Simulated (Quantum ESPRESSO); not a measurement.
# Bands by layer and vacuum level of monolayer SnO, strain -1 %, part 2 of 2

How far below the vacuum do the levels of monolayer SnO, strain -1 % lie, and where along the normal do they sit? Spin–orbit coupling is left out of the bands unless a step names it.

Quantum ESPRESSO 7.5; DFT, PBEsol, plane waves, ultrasoft GBRV pseudopotentials, scalar-relativistic.

So far, gap on the k-mesh (eV): step 2 (relaxation) 2.56; step 3 (self-consistent run) 2.58.

### Step 6. Bands by layer

The bands are solved at chosen points on the fixed potential, and their plane-wave coefficients give each state's share by layer.

File bands.in:

```
&control
  calculation = 'bands'
  prefix = 'pes'
  outdir = './tmp'
  pseudo_dir = './pp'
  verbosity = 'high'
/
&system
  ibrav = 0
  nat = 4
  ntyp = 2
  ecutwfc = 40.0
  ecutrho = 200.0
  occupations = 'smearing'
  nbnd = 28
  smearing = 'fd'
  degauss = 0.00147
/
&electrons
  conv_thr = 2.4e-08
  mixing_beta = 0.3
  electron_maxstep = 120
  mixing_mode = 'local-TF'
  diago_full_acc = .true.
/
ATOMIC_SPECIES
Sn 118.7100 sn_pbesol_v1.4.uspp.F.UPF
O 15.9990 o_pbesol_v1.2.uspp.F.UPF
CELL_PARAMETERS angstrom
 3.760644930 -0.000000000 0.000000000
 0.502892240 3.726866820 0.000000000
 0.000000000 0.000000000 17.735521130
ATOMIC_POSITIONS crystal
Sn 0.014693300 0.014693150 0.567831130
O 1.014998730 0.514535910 0.500919250
O 0.514535830 1.014998670 0.500919250
Sn 0.514772140 0.514772270 0.434092300
K_POINTS crystal
46
 0.50000000 0.00000000 0.00000000 1
 0.45833333 0.00000000 0.00000000 1
 0.41666667 0.00000000 0.00000000 1
 0.37500000 0.00000000 0.00000000 1
 0.33333333 0.00000000 0.00000000 1
 0.29166667 0.00000000 0.00000000 1
 ! [... 38 more points ...]
 0.05555556 -0.05555556 0.00000000 1
 0.02777778 -0.02777778 0.00000000 1
```

The run is started by

```console
OMP_NUM_THREADS=1 mpirun -n 4 pw.x -nk 4 -in bands.in > bands.out
```

It took 36 s on 4 MPI ranks of Arm Neoverse V2, shared host.

A(k,E), total over k along the path and E. Zero: valence-band maximum.

Values in eV⁻¹, 12 rows by 16 columns, each cell a mean:
```
1.53 1.65 2.70 2.13 2.22 2.57 2.40 1.62 0.99 1.40 0.69 0.85 1.42 2.91 2.46 2.07
0.28 1.12 1.16 1.59 1.50 1.50 2.35 1.56 1.08 1.09 1.34 1.40 1.96 1.59 1.14 1.62
0.62 1.40 1.82 1.17 0.97 1.49 0.88 1.16 1.03 0.64 0.58 0.88 0.57 1.18 1.77 0.95
1.10 0.36 0.18 0.65 0.84 0.22 0.12 0.23 0.74 1.14 1.21 0.88 0.79 0.41 0.29 0.87
0.11 0.10 0.10 0.12 0.12 0.10 0.09 0.10 0.12 0.14 0.14 0.16 0.15 0.11 0.10 0.13
0.21 0.37 0.42 0.38 0.38 0.39 0.35 0.28 0.30 0.36 0.32 0.44 0.62 0.58 0.45 0.38
1.41 0.88 0.97 1.29 1.33 1.32 1.39 1.68 2.07 1.95 1.93 1.10 0.47 0.45 0.82 1.31
0.28 0.76 0.78 0.73 0.75 0.58 0.82 0.78 0.94 1.13 1.19 1.85 1.66 1.37 1.09 0.79
1.04 1.33 1.38 1.19 1.15 1.27 1.07 1.13 0.37 0.22 0.20 0.24 0.90 1.09 1.22 1.14
2.08 1.16 0.73 0.97 0.98 0.83 0.82 0.60 0.88 1.09 1.18 1.11 0.88 1.32 1.15 0.97
0.46 1.42 1.82 1.52 1.49 1.60 0.90 0.76 0.71 0.54 0.48 0.60 1.19 1.24 1.37 1.50
1.30 0.39 0.14 0.16 0.17 0.24 0.80 0.22 0.07 0.05 0.05 0.45 0.50 0.19 0.15 0.16
```
Columns: k along the path (Å⁻¹) from 0 to 3.22 (not evenly spaced); rows upwards: E (eV) from -6.57 to 6.34.

A(k,E), top over k along the path and E. Zero: valence-band maximum.

Values in eV⁻¹, 12 rows by 16 columns, each cell a mean:
```
0.37 0.35 0.69 0.61 0.66 0.70 0.61 0.52 0.39 0.58 0.28 0.27 0.45 0.83 0.68 0.60
0.08 0.29 0.32 0.38 0.32 0.43 0.76 0.58 0.43 0.43 0.54 0.56 0.71 0.49 0.29 0.36
0.23 0.52 0.50 0.24 0.19 0.33 0.30 0.46 0.40 0.25 0.23 0.36 0.22 0.37 0.44 0.18
0.43 0.13 0.05 0.14 0.18 0.05 0.04 0.09 0.30 0.45 0.48 0.34 0.30 0.15 0.07 0.19
0.04 0.03 0.02 0.02 0.03 0.02 0.02 0.03 0.04 0.04 0.05 0.06 0.05 0.03 0.02 0.03
0.07 0.11 0.12 0.10 0.09 0.10 0.08 0.05 0.05 0.07 0.08 0.14 0.20 0.18 0.13 0.10
0.46 0.26 0.20 0.20 0.19 0.19 0.22 0.34 0.52 0.48 0.45 0.29 0.14 0.12 0.17 0.20
0.07 0.16 0.10 0.06 0.06 0.10 0.25 0.24 0.11 0.15 0.17 0.24 0.27 0.21 0.10 0.06
0.07 0.14 0.18 0.11 0.10 0.21 0.14 0.10 0.04 0.03 0.03 0.03 0.07 0.10 0.09 0.08
0.19 0.09 0.11 0.26 0.27 0.10 0.06 0.07 0.13 0.16 0.18 0.17 0.12 0.15 0.26 0.29
0.06 0.18 0.20 0.11 0.10 0.18 0.11 0.12 0.12 0.08 0.07 0.10 0.19 0.19 0.11 0.10
0.22 0.06 0.02 0.01 0.01 0.02 0.10 0.03 0.01 0.01 0.01 0.05 0.07 0.03 0.02 0.01
```
Columns: k along the path (Å⁻¹) from 0 to 3.22 (not evenly spaced); rows upwards: E (eV) from -6.57 to 6.34.

A(k,E), middle over k along the path and E. Zero: valence-band maximum.

Ten even steps from '0' (0.02 eV⁻¹) to '9' (1.77 eV⁻¹), each cell a mean:
```
321111110011111000000111122111
233211111112221111100022111101
002200000011321111111112310000
000231000014210000000011242100
001234211341000000000000014421
111002455300000011110000000245
000000011000000000000000000001
000000000000000000000000000000
000000000000000000000000000000
000000000000000000000000000000
000111111111111111110011111111
221112344556676666663110011134
122235544332212322336410001454
001221111100111145666974334311
002334555532102521111266565555
245554555433334100000014334555
964211111001563211100002742111
875212212224211223333332254211
245897545662000222223321235544
013556676565332100000014544677
132000011114310000000022111001
520000000000210000000220000000
```
Columns: k along the path (Å⁻¹) from 0 to 3.22 (not evenly spaced); rows upwards: E (eV) from -6.57 to 6.34.

Peaks of A(k,E) at the labelled points: for each region the eleven nearest the zero at most, each over 6 % of that point's highest, and the highest may be left out; weight and spread sum the levels within three half widths or 0.3 eV, so near peaks share levels. Peaks of the spectral function, the first 40 of 97 rows:

```tsv
point	weight on	E (eV)	A (1/eV)	weight near the peak	rms spread of levels (eV)
S	total	-6.29	3.227	2	0.004
S	total	-4.05	3.455	2	0.001
S	total	-3.33	3.445	2	0.004
S	total	-0.65	3.229	2	0.004
S	total	2.97	3.216	2	0.005
S	total	5.87	3.277	2	0.004
S	top	-6.29	0.553	0.344	0.004
S	top	-4.05	0.391	0.233	0.001
S	top	-3.35	0.177	0.088	0.004
S	top	-0.65	1.089	0.68	0.002
S	top	2.97	1.248	0.778	0.002
S	top	5.85	0.781	0.469	0.003
S	middle	-6.29	1.615	0.998	0.004
S	middle	-4.05	2.072	1.174	0.001
S	middle	-3.33	2.727	1.623	0.004
S	middle	-0.65	0.889	0.543	0.004
S	middle	2.97	0.537	0.329	0.005
S	middle	5.87	1.373	0.855	0.004
Γ	total	-5.07	2.145	2	0.16
Γ	total	-4.81	2.177	2	0.16
Γ	total	-3.89	1.785	1	0
Γ	total	-2.63	1.968	2	0.221
Γ	total	-2.21	1.962	2	0.221
Γ	total	-0.73	1.873	2	0.261
Γ	total	-0.23	1.857	2	0.261
Γ	total	2.97	2.191	2	0.15
Γ	total	3.19	2.199	2	0.15
Γ	total	5.33	3.924	3	0.133
Γ	total	6.03	2.314	2	0.178
Γ	top	-4.79	0.14	0.101	0.159
Γ	top	-3.89	0.628	0.388	0
Γ	top	-2.21	0.131	0.095	0.203
Γ	top	-0.23	0.505	0.329	0.123
Γ	top	2.95	0.477	0.399	0.147
Γ	top	5.33	1.086	0.701	0.092
Γ	top	6.03	0.772	0.605	0.172
Γ	middle	-5.07	1.672	1.581	0.16
Γ	middle	-4.81	1.661	1.581	0.16
Γ	middle	-3.91	0.417	0.168	0
Γ	middle	-2.63	1.585	1.479	0.218
```

States with weight above 0.08 nearest the zero at S of the zone, within the window kept, -6.8 to 6.4 eV (levels that the program groups as degenerate share a row):

```tsv
E (eV)	weight, total	weight, top	weight, middle
-4.05	1.00	0.13	0.59
-4.05	1.00	0.10	0.59
-3.34	1.00	0.04	0.81
-3.33	1.00	0.05	0.81
-0.66	1.00	0.62	0.27
-0.65	1.00	0.06	0.27
2.97	1.00	0.75	0.16
2.98	1.00	0.03	0.17
5.85	1.00	0.40	0.42
5.86	1.00	0.07	0.43
```

States with weight above 0.08 nearest the zero at Γ of the zone, within the window kept, -6.8 to 6.4 eV (levels that the program groups as degenerate share a row):

```tsv
E (eV)	weight, total	weight, top	weight, middle
-5.11	1.00	0.05	0.80
-4.79	1.00	0.05	0.78
-3.90	1.00	0.39	0.17
-2.64	1.00	0.03	0.86
-2.20	1.00	0.07	0.62
-0.75	1.00	0.02	0.89
-0.22	1.00	0.31	0.29
2.93	1.00	0.24	0.42
3.23	1.00	0.16	0.53
5.05	1.00	0.09	0.04
```

States with weight above 0.08 nearest the zero at N of the zone, within the window kept, -6.8 to 6.4 eV (levels that the program groups as degenerate share a row):

```tsv
E (eV)	weight, total	weight, top	weight, middle
-4.50	1.00	0.15	0.45
-3.83	1.00	0.14	0.47
-1.60	1.00	0.01	0.92
-1.14	1.00	0.39	0.18
-0.48	1.00	0.39	0.17
-0.32	1.00	0.01	0.93
2.85	1.00	0.42	0.10
3.12	1.00	0.38	0.16
4.95	1.00	0.40	0.16
5.40	1.00	0.39	0.16
```

States with weight above 0.08 nearest the zero at P of the zone, within the window kept, -6.8 to 6.4 eV (levels that the program groups as degenerate share a row):

```tsv
E (eV)	weight, total	weight, top	weight, middle
-4.50	1.00	0.15	0.45
-3.83	1.00	0.14	0.47
-1.60	1.00	0.01	0.92
-1.14	1.00	0.39	0.18
-0.48	1.00	0.39	0.17
-0.32	1.00	0.01	0.93
2.85	1.00	0.42	0.10
3.12	1.00	0.38	0.16
4.95	1.00	0.40	0.16
5.40	1.00	0.39	0.16
```

### Step 7. Results

| Item | Value |
| --- | --- |
| ionisation potential | 5.40 eV |
| electron affinity (Kohn–Sham) | 2.91 eV |

**Reading.** The valence top of monolayer SnO, strain -1 % lies 5.40 eV below the vacuum and the lowest empty level 2.91 eV. The gap on the path is indirect, between two points on the line from P to Γ. At 21.2 eV the valence spectrum has its highest listed peaks within 10.8 eV at 0.6 eV (O 2p), 2.4 eV (O 2p), 4.1 eV (O 2p), 4.6 eV (O 2p) and 7.1 eV (O 2p). At 1486.7 eV the valence spectrum has its highest listed peaks within 13 eV at 0.3 eV (Sn 5s), 2.3 eV (mixed, O 2p leading), 4.7 eV (mixed, Sn 5p leading) and 7.1 eV (Sn 5s), and the deeper Sn 4d line at 20.2 eV is higher still (without the spin–orbit splitting that a measurement shows). The shell named is the one with most of the intensity, cross sections included, not always the one with most states there. In the main run, from 1486.7 eV towards hard X-rays the Sn 5s share grows by 17 points, as its cross section falls more slowly with photon energy than those of the shells it gains on. The strain counts from the parent's lattice, not from this functional's own. Where the k-mesh misses a band edge that the path finds, ionisation potential and affinity are moved to the path's edges (step: bands potential). Semilocal functionals put filled localised shells such as Sn 4d too near the top of the filled states. Spin–orbit coupling is left out, which matters for the heavy atoms here. The affinity uses the Kohn–Sham gap, which is too small, so the true affinity is lower and the true ionisation potential usually higher.

[Logs are printed without paths, hosts, clocks, repeated set-up lines and the standing remarks that a program may print on its own settings, such as how far it seeks lower states.]

[Hosts, paths, dates, database ids (printed as entryN), source tags and the programs' standing remarks are cut or masked in the printed files.]

[Maps of the electrostatic potential energy from the unnamed code leave out the sawtooth potential of an applied field or a dipole correction, so their vacuum need not be flat; work functions include it.]
